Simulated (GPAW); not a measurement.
# Optical spectrum of InF (model structure), level by level

Settings are changed, step by step, from a base run on InF (model structure). The structure is a model built here, which may or may not match a known phase. It was built so: All Cl replaced by F in the Cmcm structure of InCl. The cell given below was relaxed beforehand with the unnamed code.

Calculated with GPAW 26.7.0; DFT, PBE, plane-wave PAW (GPAW data sets), scalar-relativistic, RPA, optical limit.

### Step 1. The starting structure

Symmetry: Cmcm, No. 63, orthorhombic system. Conventional cell: a = 3.690 Å, b = 13.632 Å, c = 3.719 Å, α = 90.00°, β = 90.00°, γ = 90.00°. In has 1 F at 2.32 Å nearest. Nearest to F lie 1 In at 2.32 Å. All Cl replaced by F in the Cmcm structure of InCl. Farther neighbours and most contacts between anions are not listed.

### Step 2. Ground state

The self-consistent density comes first; it also tells whether there is a gap, which decides the occupations and the need for a Drude term.

This step: DFT, PBE, plane-wave PAW (GPAW data sets), scalar-relativistic, ground state (GPAW 26.7.0).

Contents of gs.py:

```python
from ase import Atoms
from ase.dft.bandgap import bandgap
from gpaw import GPAW, PW, FermiDirac

atoms = Atoms(['In', 'In', 'F', 'F'],
              cell=[[1.84507369, -6.81587962, 0.00000000],
                    [1.84507369, 6.81587962, 0.00000000],
                    [0.00000000, 0.00000000, 3.71922436]],
              scaled_positions=[[0.63548864, 0.36451136, 0.25000000],
                                [0.36451136, 0.63548864, 0.75000000],
                                [0.19425191, 0.80574809, 0.75000000],
                                [0.80574809, 0.19425191, 0.25000000]],
              pbc=[True, True, True])
atoms.calc = GPAW(mode=PW(500), xc='PBE', kpts={'size': (6, 6, 6), 'gamma': True},
                  occupations=FermiDirac(0.05), maxiter=150, txt='gs.txt')
print('energy (eV)', atoms.get_potential_energy())
print('Fermi level (eV)', atoms.calc.get_fermi_level())
print('valence electrons', atoms.calc.get_number_of_electrons())
print('gap (eV)', bandgap(atoms.calc, output=None)[0])
print('direct gap (eV)', bandgap(atoms.calc, direct=True, output=None)[0])
atoms.calc.write('gs.gpw')
```

The run is started by

```sh
OMP_NUM_THREADS=1 python gs.py
```

Numbers of over 12 decimals in the logs are rounded to 6 here.

What it wrote:

```text
__  _  _
 | _ |_)|_||  |
 |__||  | ||/\| - 26.7.0

Versions:
  Python: 3.12.14
  ASE:    3.29.0
  Numpy:  2.5.5
  Scipy:  1.18.1
  Libxc:  7.0.0

Input parameters:
  mode=PW(ecut=500.0),
  kpts=MonkhorstPack(size=(6, 6, 6), gamma=True),
  maxiter=150,
  occupations=Occupations(name='fermi-dirac', width=0.05, fixmagmom=False),
  xc=XC(name='PBE')

Diagonalizing LCAO Hamiltonian
Converting LCAO to pw mode

             F
[...]
|         24 |        10.398 |     0.000 |
|         25 |        10.655 |     0.000 |

Gap: 1.549 eV
Transition (v -> c):
  (s=0, k=41, n=19, [0.33, 0.17, 0.17]) -> (s=0, k=40, n=20, [0.33, 0.17, 0.00])
Direct/indirect transitions are different
Direct gap: 1.550 eV
Transition at: (s=0, k=40, n=19, [0.33, 0.17, 0.00])

--- standard output ---
energy (eV) -15.390425
Fermi level (eV) 3.178294
valence electrons 40.0
gap (eV) 1.548828
direct gap (eV) 1.549870
[key lines of the parts left out:]
Converged in 9 steps
Free energy:     -15.390425
dipole moment: (0.000000, -0.000000, 0.000000)  # |e|*Ang
```

The job ended after 81 s (1 thread of Arm Neoverse V2, shared host; peak memory 0.27 GiB).

Read-outs, printed or worked out from the files:

```
energy                 : -15.39 eV
Fermi energy           : 3.178 eV
gap on the k-mesh      : 1.549 eV
direct gap on the mesh : 1.550 eV
electrons              : 40
```

There is a gap, 1.55 eV on this mesh (points off the mesh can give less), so no carriers' term is needed.

### Step 3. Bands for the response

At the fixed density, many empty bands are solved on the mesh of the response, since the spectrum sums over them.

This step: DFT, PBE, plane-wave PAW (GPAW data sets), scalar-relativistic, bands at fixed density (GPAW 26.7.0).

Contents of nscf.py:

```python
from ase.dft.bandgap import bandgap
from gpaw import GPAW, FermiDirac

calc = GPAW('gs.gpw').fixed_density(kpts={'size': (8, 8, 8), 'gamma': True}, nbands=42, convergence={'bands': 36},
                                    occupations=FermiDirac(0.001), txt='nscf.txt')
print('gap (eV)', bandgap(calc, output=None)[0])
print('direct gap (eV)', bandgap(calc, direct=True, output=None)[0])
calc.write('full.gpw', mode='all')
```

The run is started by

```sh
OMP_NUM_THREADS=1 python nscf.py
```

What it wrote:

```text
Diagonalizing LCAO Hamiltonian
Converting LCAO to pw mode
convergence criteria:
- Maximum integral of absolute [eigenst]ate change: 4e-08 eV^2 / valence electron
maximum number of iterations: 150

SCF iterations
|iter     |      energy | eigst |  dens |
|iter:   1||             | +2.78 |       |
|iter:   2||             | +1.42 |       |
|iter:   3||             | +0.58 |       |
[...]
|iter:  11||             | -5.94 |       |
|iter:  12||             | -6.72 |       |
|iter:  13||             | -7.43c|       |
SCF steps: 13
  __  _  _
 | _ |_)|_||  |
 |__||  | ||/\| - 26.7.0

Versions:
  Python: 3.12.14
  ASE:    3.29.0
  Numpy:  2.5.5
  Scipy:  1.18.1
  Libxc:  7.0.0

Input parameters:
  mode=PW(ecut=500.0),
  convergence={'bands': 36},
  gpts=array([40, 40, 20]),
  kpts=MonkhorstPack(size=(8, 8, 8), gamma=True),
  maxiter=150,
  nbands=42,
  occupations=Occupations(name='fermi-dirac', width=0.001, fixmagmom=False),
  parallel={},
  xc=XC(name='PBE')

--- standard output ---
gap (eV) 1.518272
direct gap (eV) 1.530866
```

Run time: 6.1 min. Hardware: 1 thread; peak memory 0.52 GiB.

This step gave:

- gap on the k-mesh: 1.518 eV
- direct gap on the mesh: 1.531 eV

### Step 4. Dielectric function, RPA

Transitions between filled and empty bands, summed over the zone, give the optical response, so mesh, band count and broadening shape it.

The induced potential is part of this response.

This step: DFT, PBE, plane-wave PAW (GPAW data sets), scalar-relativistic, RPA, optical limit (GPAW 26.7.0).

Contents of df.py:

```python
from gpaw.response.df import DielectricFunction

df = DielectricFunction('full.gpw', frequencies={'type': 'nonlinear', 'domega0': 0.03, 'omega2': 8},
                        ecut=30,
                        eta=0.15,
                        nbands=36,
                        txt='df.txt')
for direction in ['x', 'y', 'z']:
    df.get_dielectric_function(xc='RPA', direction=direction, filename=f'df_{direction}.csv')
```

The run is started by

```sh
OMP_NUM_THREADS=1 python df.py
```

What it wrote:

```text
Using integrator: PointIntegrator
NonLinearFrequencyDescriptor(from 0.000 to 41.402 eV, 440 points)
Nonperiodic BCs:  [False False False]
Using integrator: PointIntegrator
NonLinearFrequencyDescriptor(from 0.000 to 41.402 eV, 440 points)
Nonperiodic BCs:  [False False False]

Calculating chi0 body with:
    Ground state adapter containing:
    Number of spins: 1
    Number of kpoints: 512
    Number of irreducible kpoints: 150
    Number of completely occupied states: 20
    Number of partially occupied states: 20

    Linear response parametrization:
    q_c: [0.0, 0.0, 0.0]
[...]
Calculating chi0 optical extensions with:
    Ground state adapter containing:
    Number of spins: 1
    Number of kpoints: 512
    Number of irreducible kpoints: 150
    Number of completely occupied states: 20
    Number of partially occupied states: 20

    Linear response parametrization:
    Number of frequency points: 440
    Planewave cutoff: 30.0
    Number of bands: 36
    Number of planewaves: 41
    Broadening (eta): 0.15
Integrating chi0 head and wings.

Symmetries of q_c:
    Direct symmetries (Uq -> q): 4
    Indirect symmetries (TUq -> q): 0
In total 4 allowed symmetries.

150 groups of equivalent kpoints. 70.703125% reduction.

Integral kind: spectral function wings
```

Run time: 62 s. Hardware: 1 thread; peak memory 0.32 GiB.

Numbers from this step:

- electronic dielectric constant ε∞, mean over x, y and z (by symmetry where fewer were run): 4.588

The Im ε has structure finer than the step of the table below, so its rows give means over 0.25 eV, whole bins alone (the curve runs from 0 to 11.9 eV). Peaks (eV: height): E ∥ x 2.938: 4.84, 4.068: 6.62, 4.607: 6.16, 5.867: 3.32; E ∥ y 3.850: 6.26; E ∥ z 3.385: 7.32, 5.125: 5.01.

Sum at mesh points, not converged in k; values under the direct gap are tails of Lorentzian lines. The Im ε by photon energy; means over each step:

| photon energy (eV) | E ∥ x | E ∥ y | E ∥ z |
| --- | --- | --- | --- |
| 0.25 | 0.0170 | 0.0157 | 0.0179 |
| 0.50 | 0.0352 | 0.0328 | 0.0370 |
| 0.75 | 0.0561 | 0.0536 | 0.0587 |
| 1.00 | 0.0822 | 0.0834 | 0.0852 |
| 1.25 | 0.117 | 0.142 | 0.119 |
| 1.50 | 0.172 | 0.310 | 0.168 |
| 1.75 | 0.256 | 0.453 | 0.242 |
| 2.00 | 0.410 | 0.446 | 0.372 |
| 2.25 | 0.856 | 0.803 | 0.656 |
| 2.50 | 2.40 | 1.05 | 1.55 |
| 2.75 | 4.32 | 1.71 | 4.05 |
| 3.00 | 4.66 | 2.54 | 6.56 |
| 3.25 | 4.42 | 3.78 | 7.10 |
| 3.50 | 4.06 | 5.23 | 6.63 |
| 3.75 | 5.29 | 5.80 | 5.89 |
| 4.00 | 6.43 | 5.99 | 6.09 |
| 4.25 | 5.37 | 5.05 | 4.26 |
| 4.50 | 5.63 | 4.95 | 3.16 |
| 4.75 | 4.61 | 4.97 | 3.51 |
| 5.00 | 2.31 | 5.29 | 4.71 |
| 5.25 | 1.93 | 4.81 | 4.22 |
| 5.50 | 2.40 | 3.81 | 2.27 |
| 5.75 | 3.06 | 3.08 | 2.11 |
| 6.00 | 3.24 | 2.55 | 2.09 |
| 6.25 | 2.95 | 3.04 | 2.04 |
| 6.50 | 2.52 | 2.70 | 2.33 |
| 6.75 | 2.00 | 2.63 | 2.38 |
| 7.00 | 1.63 | 2.57 | 2.02 |
| 7.25 | 1.50 | 2.04 | 1.92 |
| 7.50 | 1.48 | 1.64 | 1.96 |
| 7.75 | 1.80 | 1.59 | 1.93 |
| 8.00 | 2.01 | 1.44 | 1.88 |
| 8.25 | 2.03 | 1.42 | 1.76 |
| 8.50 | 1.84 | 1.32 | 1.74 |
| 8.75 | 1.85 | 1.26 | 1.72 |
| 9.00 | 1.79 | 1.15 | 1.48 |
| 9.25 | 1.64 | 1.06 | 1.20 |
| 9.50 | 1.46 | 0.926 | 1.05 |
| 9.75 | 1.33 | 0.890 | 1.13 |
| 10.00 | 1.05 | 0.806 | 1.04 |
| 10.25 | 1.04 | 0.779 | 1.08 |
| 10.50 | 1.13 | 0.767 | 1.16 |
| 10.75 | 1.08 | 0.745 | 1.02 |
| 11.00 | 0.949 | 0.740 | 0.983 |
| 11.25 | 0.830 | 0.811 | 0.919 |
| 11.50 | 0.761 | 0.904 | 0.844 |

### Step 5. Scissors of 1 eV

The gap is opened by hand; the transitions move up and the static response falls.

df.py: that of step 4 with these lines changed.

```diff
@@ -6,4 +6,5 @@
                         nbands=36,
+                        eshift=1,
                         txt='df.txt')
-for direction in ['x', 'y', 'z']:
+for direction in ['x']:
     df.get_dielectric_function(xc='RPA', direction=direction, filename=f'df_{direction}.csv')
```

The run is started by

```sh
OMP_NUM_THREADS=1 python df.py
```

What it wrote:

```text
Using integrator: PointIntegrator
NonLinearFrequencyDescriptor(from 0.000 to 41.402 eV, 440 points)
Nonperiodic BCs:  [False False False]
Using integrator: PointIntegrator
NonLinearFrequencyDescriptor(from 0.000 to 41.402 eV, 440 points)
Nonperiodic BCs:  [False False False]

Calculating chi0 body with:
    Ground state adapter containing:
    Number of spins: 1
    Number of kpoints: 512
    Number of irreducible kpoints: 150
    Number of completely occupied states: 20
    Number of partially occupied states: 20

    Linear response parametrization:
    q_c: [0.0, 0.0, 0.0]
[...]
Calculating chi0 optical extensions with:
    Ground state adapter containing:
    Number of spins: 1
    Number of kpoints: 512
    Number of irreducible kpoints: 150
    Number of completely occupied states: 20
    Number of partially occupied states: 20

    Linear response parametrization:
    Number of frequency points: 440
    Planewave cutoff: 30.0
    Number of bands: 36
    Number of planewaves: 41
    Broadening (eta): 0.15
Integrating chi0 head and wings.

Symmetries of q_c:
    Direct symmetries (Uq -> q): 4
    Indirect symmetries (TUq -> q): 0
In total 4 allowed symmetries.

150 groups of equivalent kpoints. 70.703125% reduction.

Integral kind: spectral function wings
```

It took 62 s on 1 thread; peak memory 0.32 GiB.

Numbers from this step:

* electronic dielectric constant ε∞ along x: 3.959

The Im ε has structure finer than the step of the table below, so its rows give means over 0.25 eV, whole bins alone (the curve runs from 0 to 11.9 eV). Peaks (eV: height): base run 2.938: 4.84, 4.068: 6.62, 4.607: 6.16, 5.867: 3.32; scissors of 1 eV 3.936: 4.88, 5.029: 6.72, 5.615: 6.30, 6.875: 3.37.

The runs together. The Im ε by photon energy; means over each step:

| photon energy (eV) | base run | scissors of 1 eV |
| --- | --- | --- |
| 0.25 | 0.0170 | 0.00804 |
| 0.50 | 0.0352 | 0.0164 |
| 0.75 | 0.0561 | 0.0254 |
| 1.00 | 0.0822 | 0.0354 |
| 1.25 | 0.117 | 0.0470 |
| 1.50 | 0.172 | 0.0610 |
| 1.75 | 0.256 | 0.0787 |
| 2.00 | 0.410 | 0.102 |
| 2.25 | 0.856 | 0.135 |
| 2.50 | 2.40 | 0.189 |
| 2.75 | 4.32 | 0.272 |
| 3.00 | 4.66 | 0.425 |
| 3.25 | 4.42 | 0.872 |
| 3.50 | 4.06 | 2.43 |
| 3.75 | 5.29 | 4.34 |
| 4.00 | 6.43 | 4.71 |
| 4.25 | 5.37 | 4.46 |
| 4.50 | 5.63 | 4.11 |
| 4.75 | 4.61 | 5.34 |
| 5.00 | 2.31 | 6.54 |
| 5.25 | 1.93 | 5.48 |
| 5.50 | 2.40 | 5.75 |
| 5.75 | 3.06 | 4.76 |
| 6.00 | 3.24 | 2.38 |
| 6.25 | 2.95 | 1.97 |
| 6.50 | 2.52 | 2.44 |
| 6.75 | 2.00 | 3.11 |
| 7.00 | 1.63 | 3.30 |
| 7.25 | 1.50 | 3.02 |
| 7.50 | 1.48 | 2.57 |
| 7.75 | 1.80 | 2.02 |
| 8.00 | 2.01 | 1.65 |
| 8.25 | 2.03 | 1.51 |
| 8.50 | 1.84 | 1.50 |
| 8.75 | 1.85 | 1.83 |
| 9.00 | 1.79 | 2.04 |
| 9.25 | 1.64 | 2.06 |
| 9.50 | 1.46 | 1.88 |
| 9.75 | 1.33 | 1.88 |
| 10.00 | 1.05 | 1.83 |
| 10.25 | 1.04 | 1.67 |
| 10.50 | 1.13 | 1.49 |
| 10.75 | 1.08 | 1.36 |
| 11.00 | 0.949 | 1.07 |
| 11.25 | 0.830 | 1.06 |
| 11.50 | 0.761 | 1.15 |

ε∞ along x goes from 4.57 to 3.96, at about the same cost with the bands' step included (this step alone took 62 s, against 62 s). The two runs hold different numbers of directions, so their times don't compare closely.

### Step 6. ALDA kernel

The adiabatic LDA kernel adds short-range exchange and correlation to the response; in crystals it binds no excitons.

This step: DFT, PBE, plane-wave PAW (GPAW data sets), scalar-relativistic, linear-response TDDFT with the ALDA kernel, optical limit (GPAW 26.7.0).

Contents of df.py:

```python
from gpaw.response.df import DielectricFunction

df = DielectricFunction('full.gpw', frequencies={'type': 'nonlinear', 'domega0': 0.03, 'omega2': 8},
                        ecut=30,
                        eta=0.15,
                        nbands=36,
                        txt='df.txt')
for direction in ['x']:
    df.get_dielectric_function(xc='ALDA', direction=direction, filename=f'df_{direction}.csv')
```

The run is started by

```sh
OMP_NUM_THREADS=1 python df.py
```

What it wrote:

```text
Using integrator: PointIntegrator
NonLinearFrequencyDescriptor(from 0.000 to 41.402 eV, 440 points)
Nonperiodic BCs:  [False False False]
Using integrator: PointIntegrator
NonLinearFrequencyDescriptor(from 0.000 to 41.402 eV, 440 points)
Nonperiodic BCs:  [False False False]

Calculating chi0 body with:
    Ground state adapter containing:
    Number of spins: 1
    Number of kpoints: 512
    Number of irreducible kpoints: 150
    Number of completely occupied states: 20
    Number of partially occupied states: 20

    Linear response parametrization:
    q_c: [0.0, 0.0, 0.0]
[...]
Calculating chi0 optical extensions with:
    Ground state adapter containing:
    Number of spins: 1
    Number of kpoints: 512
    Number of irreducible kpoints: 150
    Number of completely occupied states: 20
    Number of partially occupied states: 20

    Linear response parametrization:
    Number of frequency points: 440
    Planewave cutoff: 30.0
    Number of bands: 36
    Number of planewaves: 41
    Broadening (eta): 0.15
Integrating chi0 head and wings.

Symmetries of q_c:
    Direct symmetries (Uq -> q): 4
    Indirect symmetries (TUq -> q): 0
In total 4 allowed symmetries.

150 groups of equivalent kpoints. 70.703125% reduction.

Integral kind: spectral function wings
```

It took 68 s on 1 thread; peak memory 0.58 GiB.

Numbers from this step:

| Quantity | Value |
| --- | --- |
| electronic dielectric constant ε∞ along x | 4.908 |

The Im ε has structure finer than the step of the table below, so its rows give means over 0.25 eV, whole bins alone (the curve runs from 0 to 11.9 eV). Peaks (eV: height): base run 2.938: 4.84, 4.068: 6.62, 4.607: 6.16, 5.867: 3.32; ALDA kernel 3.936: 7.63, 5.816: 3.54.

The runs together. Im ε against photon energy; means over each step:

| photon energy (eV) | base run | ALDA kernel |
| --- | --- | --- |
| 0.25 | 0.0170 | 0.0194 |
| 0.50 | 0.0352 | 0.0402 |
| 0.75 | 0.0561 | 0.0642 |
| 1.00 | 0.0822 | 0.0941 |
| 1.25 | 0.117 | 0.134 |
| 1.50 | 0.172 | 0.197 |
| 1.75 | 0.256 | 0.294 |
| 2.00 | 0.410 | 0.472 |
| 2.25 | 0.856 | 0.986 |
| 2.50 | 2.40 | 2.75 |
| 2.75 | 4.32 | 5.01 |
| 3.00 | 4.66 | 5.44 |
| 3.25 | 4.42 | 5.21 |
| 3.50 | 4.06 | 4.95 |
| 3.75 | 5.29 | 6.71 |
| 4.00 | 6.43 | 7.46 |
| 4.25 | 5.37 | 5.82 |
| 4.50 | 5.63 | 6.00 |
| 4.75 | 4.61 | 4.22 |
| 5.00 | 2.31 | 2.19 |
| 5.25 | 1.93 | 1.99 |
| 5.50 | 2.40 | 2.58 |
| 5.75 | 3.06 | 3.32 |
| 6.00 | 3.24 | 3.33 |
| 6.25 | 2.95 | 2.87 |
| 6.50 | 2.52 | 2.39 |
| 6.75 | 2.00 | 1.97 |
| 7.00 | 1.63 | 1.66 |
| 7.25 | 1.50 | 1.56 |
| 7.50 | 1.48 | 1.61 |
| 7.75 | 1.80 | 2.01 |
| 8.00 | 2.01 | 2.18 |
| 8.25 | 2.03 | 2.09 |
| 8.50 | 1.84 | 1.90 |
| 8.75 | 1.85 | 1.87 |
| 9.00 | 1.79 | 1.74 |
| 9.25 | 1.64 | 1.54 |
| 9.50 | 1.46 | 1.33 |
| 9.75 | 1.33 | 1.19 |
| 10.00 | 1.05 | 0.969 |
| 10.25 | 1.04 | 0.979 |
| 10.50 | 1.13 | 1.07 |
| 10.75 | 1.08 | 1.03 |
| 11.00 | 0.949 | 0.905 |
| 11.25 | 0.830 | 0.780 |
| 11.50 | 0.761 | 0.720 |

ε∞ along x goes from 4.57 to 4.91, at about the same cost with the bands' step included (this step alone took 68 s, against 62 s). The two runs hold different numbers of directions, so their times don't compare closely.

### Step 7. Another setting tried

In this try the input is made faulty on purpose, to show what that does.

This step: DFT, PBE, plane-wave PAW (GPAW data sets), scalar-relativistic, RPA, optical limit (GPAW 26.7.0).

Contents of df.py:

```python
from gpaw.response.df import DielectricFunction

df = DielectricFunction('full.gpw', frequencies={'type': 'nonlinear', 'domega0': 0.03, 'omega2': 8},
                        ecut=30,
                        eta=0.15,
                        nbands=96,
                        txt='df.txt')
for direction in ['x']:
    df.get_dielectric_function(xc='RPA', direction=direction, filename=f'df_{direction}.csv')
```

The run is started by

```sh
OMP_NUM_THREADS=1 python df.py
```

What it wrote:

```text

--- standard output ---
[traceback left out]
AssertionError: (96, 42)
```

Wall time 1.1 s (1 thread); peak memory 0.16 GiB.

The run ended with an error.

The fault put into the input: more bands than the ground-state file holds.

The base run's input doesn't have this fault.

[end of part 1 of 2]

[Machine, clock and banner lines and Python warnings are left out of the logs.]

[Logs are printed without paths, hosts, clocks, repeated set-up lines and the standing remarks that a program may print on its own settings, such as how far it seeks lower states.]

[Hosts, paths, dates, database ids (printed as entryN), source tags and the programs' standing remarks are cut or masked in the printed files.]
